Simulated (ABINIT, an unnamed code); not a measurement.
# KBr (Fm-3m): one GW calculation in two programs, part 2 of 2

At matched settings, how closely do two programs agree for KBr (Fm-3m)?

ABINIT 10.8.3 and the unnamed code; PBE and many-body steps on it, plane waves. Known limits of the many-body steps: not at the basis limit; no spin-orbit coupling.

So far. Step 3 (Screening, 4×4×4 mesh, 540 bands, screening to 283 eV): Local fields lower ε∞ by 17 %. Step 4 (ABINIT, norm-conserving, Godby-Needs plasmon pole): The gap on the mesh goes from 4.44 eV to 7.01 eV, a correction of +2.58 eV.

## Step 6: ABINIT, norm-conserving, contour deformation

This step: G0W0 on PBE, plane waves, norm-conserving pseudopotentials.

The input, run.abi:

```
acell 3*1.0 Angstrom
rprim 
  0.000000000000 3.300000000000 3.300000000000
  3.300000000000 0.000000000000 3.300000000000
  3.300000000000 3.300000000000 0.000000000000
ntypat 2
znucl 19 35
natom 2
typat 1 2
xred 
  0.000000000000 0.000000000000 0.000000000000
  0.500000000000 0.500000000000 0.500000000000
pp_dirpath "pseudos"
pseudos "K.upf, Br.upf"
ecut 33
ngkpt 4 4 4
nshiftk 1
shiftk 0 0 0
kptopt 1
chksymbreak 0
istwfk *1
occopt 1
irdwfk 1
optdriver 4
nband 540
gwcalctyp 2
ecutsigx 33
symsigma 1
nkptgw 1
kptgw 
  0.0000000000 0.0000000000 0.0000000000
bdgw 
  6 12
ecuteps 10.4
irdscr 1
gwmem 01
indata_prefix "in"
outdata_prefix "out"
tmpdata_prefix "tmp"
```

Started as:

```
$ OMP_NUM_THREADS=1 mpirun -n 4 abinit run.abi > log
```

Numbers of over 12 decimals in the logs are rounded to 6 here.

What it wrote:

```text
.Version 10.8.3 of ABINIT. v10.8.2 released Aug 2026.

 Symmetries : space group Fm -3 m (#225); Bravais cF (face-center cubic)
[... echo of the input left out ...]
== DATASET  1 ==================================================================
-   mpi_nproc: 4, omp_nthreads: 1 (-1 if OMP is not activated)

--- !DatasetInfo
iteration_state: {dtset: 1, }
dimensions: {natom: 2, nkpt: 8, mband: 540, nsppol: 1, nspinor: 1, nspden: 1, mpw: 4477, }
cutoff_energies: {ecut:  33.0, pawecutdg:  -1.0, }
electrons: {nelect:   1.60000000E+01, charge:   0.00000000E+00, occopt:   1.00000000E+00, tsmear:   1.00000000E-02, }

 SIGMA: Calculation of the GW corrections

 Based on a program developped by R.W. Godby, V. Olevano, G. Onida, and L. Reining.
 Incorporated in ABINIT by V. Olevano, G.-M. Rignanese, and M. Torrent.
.Using double precision arithmetic ; gwpc =  8

[... cell and pseudopotentials left out ...]
--------------------------------------------------------------------------------

 ==== K-mesh for the wavefunctions ====
 Number of points in the irreducible wedge :     8
[... list of points left out ...]
 Together with 48 symmetry operations and time-reversal symmetry
 yields    64 points in the full Brillouin Zone.

 ==== Q-mesh for screening function ====
 Number of points in the irreducible wedge :     8
[... list of points left out ...]
 Together with 48 symmetry operations and time-reversal symmetry
 yields    64 points in the full Brillouin Zone.

 vcoul_init : cutoff-mode = AUXILIARY_FUNCTION
 q-points for optical limit:   1
     1)      0.000010    0.000020    0.000030
 setmesh: FFT mesh size selected  =    45x   45x   45
          total number of points  =        91125

 Number of electrons calculated from density =   16.0000; Expected =   16.0000
[...]
number of symmetry operations                      48
 number of k-points in BZ                           64
 number of q-points in BZ                           64
 number of frequencies for dSigma/dE                 9
 frequency step for dSigma/dE [eV]                0.25
 number of omega for Sigma on real axis              0
 max omega for Sigma on real axis  [eV]           0.00
 zcut for avoiding poles [eV]                     0.10

 EPSILON^-1 parameters (SCR file):
 dimension of the eps^-1 matrix on file            749
 dimension of the eps^-1 matrix used               749
 number of plane-waves for wavefunctions          4477
 number of bands                                   540
 number of q-points in IBZ                           8
 number of frequencies                              24
 number of real frequencies                         16
 number of imag frequencies                          8

 matrix elements of self-energy operator (all in [eV])

 Perturbative Calculation

--- !SelfEnergy_ee
iteration_state: {dtset: 1, }
kpoint     : [   0.000,    0.000,    0.000, ]
spin       : 1
KS_gap     :    4.436
QP_gap     :    6.915
Delta_QP_KS:    2.479
data: !SigmaeeData |
     Band     E0 <VxcDFT>   SigX SigC(E0)      Z dSigC/dE  Sig(E)    E-E0       E
        6  -0.010 -12.760 -16.565   1.368   0.794  -0.260 -14.694  -1.934  -1.943
        6   0.000   0.000   0.000   0.000   0.000   0.000   0.000   0.000   0.000
        7  -0.010 -12.760 -16.565   1.368   0.794  -0.260 -14.694  -1.934  -1.943
[...]
12   7.598  -8.409  -3.762  -3.145   0.843  -0.187  -7.143   1.266   8.865
       12   0.000   0.000   0.000  -0.000   0.000   0.000  -0.000  -0.000  -0.000

== END DATASET(S) ==============================================================
================================================================================

 -outvars: echo values of variables after computation  --------
           etotal      0.0000000000E+00
            nband         540
             nkpt           8
          spgroup         225
 [... the other variables as echoed above ...]

 Calculation completed.
```

This step gave:

```
G0W0 gap on the points computed              : 6.915 eV
starting gap on the mesh                     : 4.436 eV
k of the valence top                         : 0, 0, 0
k of the conduction bottom                   : 0, 0, 0
Z at the valence top                         : 0.794
Z at the conduction bottom                   : 0.854
least direct G0W0 gap on the computed points : 6.915 eV
```

Against G0W0 in ABINIT (4×4×4 mesh, 540 bands, screening to 283 eV, Godby-Needs plasmon pole), the gap moves by −0.099 eV.

## Step 7: unnamed code, norm-conserving, Godby-Needs plasmon pole

This step: unnamed code; G0W0 on PBE, plane waves, norm-conserving pseudopotentials.

Now the one-shot GW correction: screening in the RPA, then the self-energy of the levels asked for.

The input, input.yaml:

```yaml
crystal:
  lattice:
    - [0.0, 3.3, 3.3]
    - [3.3, 0.0, 3.3]
    - [3.3, 3.3, 0.0]
  atoms:
    - { symbol: K, position: [0.0, 0.0, 0.0] }
    - { symbol: Br, position: [0.5, 0.5, 0.5] }
kpoints:
  mp_grid: { grid: [4, 4, 4] }
hamiltonian:
  xc: pbe
  pseudopotentials: { kind: nc, accuracy: standard }
scf:
  occupations: { method: fixed }
gw:
  n_empty_bands: 532
  ecut_chi: 283.0
  qp_bands: [v2, c2]
  qp_kpoints: [[0.0, 0.0, 0.0]]
  screening: { model: godby_needs }
  pair_densities: pseudo
  plasmon_pole_fit_frequency: 17.5199
basis:
  ecutwfc: 897.98
```

Started as:

```
$ dft run input.yaml --threads 4 --pin off --max-ram 14745MiB --backend cpu --events-out ev --progress --plain --runs-dir out
```

What it wrote:

```text
Warning: basis.ecutwfc = 897.98 eV is below the records' recommended 1006.821291 eV, and the density's cutoff is lower with it unless basis.ecutrho_ratio is high enough to keep the records' density cutoff: compare with a run at a higher cutoff
Engine: dft, aarch64-unknown-linux-gnu
Pseudopotentials: kind: nc
Pseudopotential: K, nc, valence charge 9, recommended cutoff 1006.821291 eV (normal), K.nc.paw (PseudoDojo's, or run here from an input of PseudoDojo's; its table is named by hamiltonian.pseudopotentials.accuracy)
Pseudopotential: Br, nc, valence charge 7, recommended cutoff 625.861884 eV (normal), Br.nc.paw (PseudoDojo's, or run here from an input of PseudoDojo's; its table is named by hamiltonian.pseudopotentials.accuracy)
Functional definition: PBE
  parameter kappa = 0.804
  parameter beta = 0.066725
  exchange = pbe_x(kappa = kappa, mu = beta*pi^2/3)
  correlation = pbe_c(beta = beta)
Crystal: 2 atoms, lattice volume = 71.874 Å³
Basis set: ecut = 897.98 eV, 4477 PW (Γ)
Bands: 12, of which v1, the nominal top of the filled ones, is band 8 counted from 1 (7 counted from 0)
Symmetry: 48 space group operations
Space group: Fm-3m (ITA 225), of the structure as read, at distance tolerance 4.2e-5 Å
k-points: 8 of 64
Non-local potential: K, projectors of the file, l = 0: 2, l = 1: 2, l = 2: 2
Non-local potential: Br, projectors of the file, l = 0: 2, l = 1: 2, l = 2: 2
Initial density: superposition of atomic densities (chi_scale 0.1, normalization cell, long waves kept (reshape's long-wave potential 0.00 eV rms))
Initial wavefunctions: pseudopotential atomic-orbital guess
Functional: x = pbe(κ = 0.804, μ = 0.219515), c = pbe(β = 0.066725)
SCF iter   1: F=—  HF=-1250.133584 eV  |F-HF|=—  |Δ(HF+E_count)|=         —  Δρ=3.56e-2  dr2=1.44e0  ethr=3.10e-3  ⟨swp⟩=6.5  Hψ=621  notcnv=0  defer=13
preconditioner: auto → none  [insulator: Δε(μ)=3.403 eV  Ē_g=14.797 eV  n_scr=14 (ndim 8)  ℏωp=16.4 eV  f_vac=0.000  ε∞_Penn≈2.2]
SCF iter   2: F=—  HF=-1249.494984 eV  |F-HF|=—  |Δ(HF+E_count)|=   6.39e-1  Δρ=7.84e-3  dr2=7.09e-2  ethr=3.10e-3  ⟨swp⟩=4.1  Hψ=302  notcnv=0  defer=14
SCF iter   3: F=—  HF=-1249.488987 eV  |F-HF|=—  |Δ(HF+E_count)|=   6.00e-3  Δρ=3.81e-3  dr2=9.93e-3  ethr=4.43e-4  ⟨swp⟩=3.6  Hψ=177  notcnv=0  defer=14
SCF iter   4: F=—  HF=-1249.493408 eV  |F-HF|=—  |Δ(HF+E_count)|=   4.42e-3  Δρ=7.35e-4  dr2=5.23e-4  ethr=6.21e-5  ⟨swp⟩=3.1  Hψ=156  notcnv=0  defer=15
SCF iter   5: F=—  HF=-1249.493966 eV  |F-HF|=—  |Δ(HF+E_count)|=   5.58e-4  Δρ=1.26e-4  dr2=9.71e-6  ethr=3.27e-6  ⟨swp⟩=3.2  Hψ=184  notcnv=0  defer=14
SCF iter   6: F=—  HF=-1249.493981 eV  |F-HF|=—  |Δ(HF+E_count)|=   1.44e-5  Δρ=2.39e-5  dr2=4.55e-7  ethr=6.07e-8  ⟨swp⟩=2.5  Hψ=185  notcnv=0  defer=14
SCF iter   7: F=-1249.493980 eV  HF=-1249.493980 eV  |F-HF|=2.89e-9  |Δ(HF+E_count)|=   1.79e-7  Δρ=2.64e-6  dr2=4.61e-9  ethr=6.25e-10  ⟨swp⟩=9.0  Hψ=663  notcnv=0
SCF 1 converged in 7 iterations: F = -1249.493980 eV  dr2 = 4.61e-9
NSCF: frozen V_eff on 8 k-points
G₀W₀ screening: q 1/8
[... further progress lines ...]
NSCF: frozen V_eff on 1 k-points
SCF converged after 7 iterations
Free energy (F): -1249.493980 eV
Harris-Foulkes:  -1249.493980 eV  (|F-HF|=2.89e-9)
Internal energy: -1249.493980 eV  (E = F + TS)
E sigma→0 (E₀):  -1249.493980 eV
Fermi energy:    1.117230 eV
--- Per-component energies (eV) ---
  E_band       = -132.770671
  E_kinetic    = 400.301043
  E_local      = -969.709405  (includes V_loc(G=0)·N_el)
  E_nonlocal   = 173.954764
  E_hartree    = 262.360750
  E_xc         = -316.415287
  E_vxc        = -262.037437  (∫ρ·V_xc dr)
  E_ewald      = -799.985846
  E_smearing   = -0.000000  (= −TS)
  E_closure    = 0.000000  (closes the sum)
  Σ components = -1249.493980   (vs F -1249.493980, Δ=0.00e0)
--- Band table (eV; the first three rows and the last of 8) ---
  k-point 0: bands = [... 4 lower, -10.1392, 1.1172, 1.1172, 1.1172, 5.5528, 8.7246, 8.7246, 8.7246]
  k-point 1: bands = [... 4 lower, -10.0073, 0.4470, 0.9439, 0.9439, 6.8044, 8.6070, 9.4236, 9.4236]
  k-point 2: bands = [... 4 lower, -9.8911, -0.0596, 0.7841, 0.7841, 7.7076, 9.3515, 10.8569, 10.8569]
  k-point 7: bands = [... 4 lower, -10.0435, 0.5311, 0.5311, 0.5809, 8.5060, 8.5060, 9.3795, 10.1114]
--- G₀W₀: ω_p = 17.5199 eV, 64 q-points, 532 empty bands' worth ---
  eigenvalues of the whole cell's RPA ε∞ on this k-mesh (on a slab, of 1 + 4πα/V) = 2.3638, 2.3638, 2.3638; static W/v taken at q = 0 is 0.423055
  GN-PPA: 11537240/38686051 pairs with Re ω̃² < 0 across q-mesh
  bands read: the sum over 540 bands ends inside a degenerate multiplet in 2 slots, whose members it reads at an even weight; the widest, k=1: bands 540 to 541 (counted from 1) at 1/2 each
    ik  band        ε_KS         Σx   Σc(E_QP)       V_xc       Z   E_QP_lin       E_QP  E_QP is
     0     7      1.1172   -16.6640     1.8625   -12.7603  0.8118    -0.9567    -0.9239  root
     0     8      1.1172   -16.6640     1.8625   -12.7603  0.8118    -0.9567    -0.9239  root
     0     9      5.5528    -3.0896    -3.0404    -6.6608  0.8637     6.0852     6.0837  root
     0    10      8.7246    -3.7619    -3.3966    -8.4094  0.8566     9.9850     9.9755  root
```

The job ended after 79 s (4 threads; peak memory 2.4 GiB).

Reading the cycles: dr2 is the Hartree energy of the density residual (eV), the measure of convergence; HF is the Harris–Foulkes estimate of the energy, which meets the free energy F at convergence.

This step gave:

- G0W0 gap on the points computed: 7.008 eV
- starting gap on the mesh: 4.436 eV
- Z at the valence top: 0.8118
- Z at the conduction bottom: 0.8637
- k of the valence top: 0, 0, 0
- k of the conduction bottom: 0, 0, 0
- gap by the linearised equation: 7.042 eV

Against G0W0 in ABINIT (4×4×4 mesh, 540 bands, screening to 283 eV, Godby-Needs plasmon pole), the gap moves by −0.006 eV.

## Step 8: unnamed code, PAW, contour deformation

This step: G0W0 on PBE, plane waves, PAW.

input.yaml, the sections that differ from step 7:

```yaml
hamiltonian:
  xc: pbe
gw:
  n_empty_bands: 532
  ecut_chi: 283.0
  qp_bands: [v2, c2]
  qp_kpoints: [[0.0, 0.0, 0.0]]
  screening: { model: contour_deformation }
# crystal, kpoints, scf: as in step 7
# basis: removed
```

What it wrote:

```text
[...]
Crystal: 2 atoms, lattice volume = 71.874 Å³
Basis set: ecut = 420 eV, 1411 PW (Γ)
Bands: 12, of which v1, the nominal top of the filled ones, is band 8 counted from 1 (7 counted from 0)
Symmetry: 48 space group operations
[...]
k-points: 8 of 64
[...]
SCF iter   1: F=—  HF=-4324.496265 eV  |F-HF|=—  |Δ(HF+E_count)|=         —  Δρ=1.75e-4  dr2=1.22e-5  ethr=1.77e-3  ⟨swp⟩=5.2  Hψ=526  notcnv=0  defer=13
[...]
SCF iter   6: F=-4324.496178 eV  HF=-4324.496178 eV  |F-HF|=1.43e-8  |Δ(HF+E_count)|=   5.30e-8  Δρ=3.82e-6  dr2=1.70e-8  ethr=6.25e-10  ⟨swp⟩=6.6  Hψ=410  notcnv=0
SCF 1 converged in 6 iterations: F = -4324.496178 eV  dr2 = 1.70e-8
[...]
NSCF: frozen V_eff on 8 k-points
G₀W₀ screening: q 1/8
[... further progress lines ...]
[...]
SCF converged after 6 iterations
Free energy (F): -4324.496178 eV
[...]
Internal energy: -4324.496178 eV  (E = F + TS)
E sigma→0 (E₀):  -4324.496178 eV
Fermi energy:    1.069751 eV
[...]
--- Band table (eV; the first three rows and the last of 8) ---
  k-point 0: bands = [... 4 lower, -10.1843, 1.0698, 1.0698, 1.0698, 5.5050, 8.6736, 8.6736, 8.6736]
  k-point 1: bands = [... 4 lower, -10.0522, 0.3989, 0.8962, 0.8962, 6.7570, 8.5566, 9.3724, 9.3724]
  k-point 2: bands = [... 4 lower, -9.9357, -0.1081, 0.7362, 0.7362, 7.6587, 9.3032, 10.8050, 10.8050]
  k-point 7: bands = [... 4 lower, -10.0884, 0.4832, 0.4832, 0.5329, 8.4558, 8.4558, 9.3300, 10.0633]
--- G₀W₀: contour deformation, 6 samples at zero and on the imaginary axis and 2 off it, 64 q-points, 532 empty bands' worth ---
[...]
0     7      1.0698   -19.4660     1.8166   -15.5675  0.8021    -1.0736    -1.0122  root
     0     8      1.0698   -19.4660     1.8166   -15.5675  0.8021    -1.0736    -1.0122  root
     0     9      5.5050    -4.2690    -3.0393    -7.8620  0.8591     6.0612     6.0587  root
     0    10      8.6736    -4.0613    -3.4461    -8.7418  0.8487     9.9241     9.9080  root
```

Run time: 1.8 min. Hardware: 4 threads; peak memory 1 GiB.

Numbers from this step:

```
G0W0 gap on the points computed : 7.071 eV
starting gap on the mesh        : 4.435 eV
Z at the valence top            : 0.8021
Z at the conduction bottom      : 0.8591
k of the valence top            : 0, 0, 0
k of the conduction bottom      : 0, 0, 0
gap by the linearised equation  : 7.135 eV
```

Against G0W0 in ABINIT (4×4×4 mesh, 540 bands, screening to 283 eV, contour deformation), the gap moves by +0.156 eV.

## Step 9: unnamed code, norm-conserving, contour deformation

This step: G0W0 on PBE, plane waves, norm-conserving pseudopotentials.

Edit input.yaml of step 8 so:

```diff
@@ -12,2 +12,3 @@
   xc: pbe
+  pseudopotentials: { kind: nc, accuracy: standard }
 scf:
@@ -20 +21,4 @@
   screening: { model: contour_deformation }
+  pair_densities: pseudo
+basis:
+  ecutwfc: 897.98
```

What it wrote:

```text
[...]
Crystal: 2 atoms, lattice volume = 71.874 Å³
Basis set: ecut = 897.98 eV, 4477 PW (Γ)
Bands: 12, of which v1, the nominal top of the filled ones, is band 8 counted from 1 (7 counted from 0)
Symmetry: 48 space group operations
[...]
k-points: 8 of 64
[...]
k-point 7: bands = [... 4 lower, -10.0435, 0.5311, 0.5311, 0.5809, 8.5060, 8.5060, 9.3795, 10.1114]
[...]
0     7      1.1172   -16.6640     1.8134   -12.7603  0.8007    -1.0350    -0.9731  root
     0     8      1.1172   -16.6640     1.8134   -12.7603  0.8007    -1.0350    -0.9731  root
     0     9      5.5528    -3.0896    -3.0803    -6.6608  0.8585     6.0457     6.0438  root
     0    10      8.7246    -3.7619    -3.4594    -8.4094  0.8482     9.9274     9.9126  root
[key lines of the parts left out:]
SCF converged after 7 iterations
Free energy (F): -1249.493980 eV
Fermi energy:    1.117230 eV
```

Wall time 2.1 min (4 threads); peak memory 2.4 GiB.

This step gave:

```
G0W0 gap on the points computed : 7.017 eV
starting gap on the mesh        : 4.436 eV
k of the valence top            : 0, 0, 0
k of the conduction bottom      : 0, 0, 0
gap by the linearised equation  : 7.081 eV
```

Against G0W0 in ABINIT (4×4×4 mesh, 540 bands, screening to 283 eV, contour deformation), the gap moves by +0.102 eV.

## Step 10: The runs together

Times are wall times on the hardware named with each run, good to a factor of about two. A run's time includes the screening step that it read.

```csv
run,mesh,bands,screening cutoff (eV),DFT gap (eV),gap on the mesh (eV),direct (eV),ε∞ used,time
"ABINIT, norm-conserving, Godby-Needs plasmon pole",4×4×4,540,283,4.436,7.014,7.014,2.37,-
"ABINIT, norm-conserving, contour deformation",4×4×4,540,283,4.436,6.915,6.915,2.40,-
"unnamed code, norm-conserving, Godby-Needs plasmon pole",4×4×4,540,283,4.436,7.008,-,2.36,79 s
"unnamed code, PAW, contour deformation",4×4×4,540,283,4.435,7.071,-,2.36,1.8 min
"unnamed code, norm-conserving, contour deformation",4×4×4,540,283,4.436,7.017,-,2.36,2.1 min
```

## Step 11: Summary of results

```json
{"ABINIT, norm-conserving, Godby-Needs plasmon pole": "7.014 eV", "ABINIT, norm-conserving, contour deformation": "6.915 eV", "unnamed code, norm-conserving, Godby-Needs plasmon pole": "7.008 eV", "unnamed code, PAW, contour deformation": "7.071 eV", "unnamed code, norm-conserving, contour deformation": "7.017 eV", "known limits": "not at the basis limit; no spin-orbit coupling"}
```

**Reading.** The unnamed code, norm-conserving, Godby-Needs plasmon pole lies −0.006 eV from ABINIT, norm-conserving, Godby-Needs plasmon pole; the starts differ by −0.0003 eV and the shifts by −0.006 eV. The unnamed code solves the quasiparticle equation for its root while ABINIT linearises it; linearised, the unnamed code gives 7.042 eV, +0.028 eV from ABINIT. The unnamed code, PAW, contour deformation lies +0.156 eV from ABINIT, norm-conserving, contour deformation; the starts differ by −0.001 eV and the shifts by +0.157 eV. The unnamed code solves the quasiparticle equation for its root while ABINIT linearises it; linearised, the unnamed code gives 7.135 eV, +0.220 eV from ABINIT. The unnamed code, norm-conserving, contour deformation lies +0.102 eV from ABINIT, norm-conserving, contour deformation; the starts differ by −0.0003 eV and the shifts by +0.102 eV. The unnamed code solves the quasiparticle equation for its root while ABINIT linearises it; linearised, the unnamed code gives 7.081 eV, +0.166 eV from ABINIT. Rows with PAW differ in potentials and in the treatment of core-valence exchange; only pairs with norm-conserving files and the same frequency model test the programs themselves. The unnamed code builds its density on the GW mesh itself and its time holds the whole chain; ABINIT read a density from a denser mesh. Bands and cutoff are finite, so the gap is not at the basis limit. The miss can reach some tenths of an eV and take either sign; the mesh is an error of its own. In the G0W0 runs levels were corrected at 1 k point alone, so a gap called «on the mesh» is the least over those, and an edge elsewhere would be missed. The many-body steps are scalar-relativistic: spin-orbit coupling is not in them.

[Paths, hosts, dates, memory and timing lines, banners, echoed tables and standing remarks are left out of the program output.]

[Logs are printed without paths, hosts, clocks, repeated set-up lines and the standing remarks that a program may print on its own settings, such as how far it seeks lower states.]

[Runs of the session that timed out or met a known fault of the program may be left out.]

[Hosts, paths, dates, database ids (printed as entryN), source tags and the programs' standing remarks are cut or masked in the printed files.]

[G0W0 gaps are taken among the corrected bands and points alone; a level outside them can change the order at an edge.]

[Where the unnamed code stands beside ABINIT at settings called matched, ABINIT's density can come from a denser mesh and the files from another edition; pairs whose starting gaps differed by over 0.03 eV were left out, so agreement reads better than it is.]
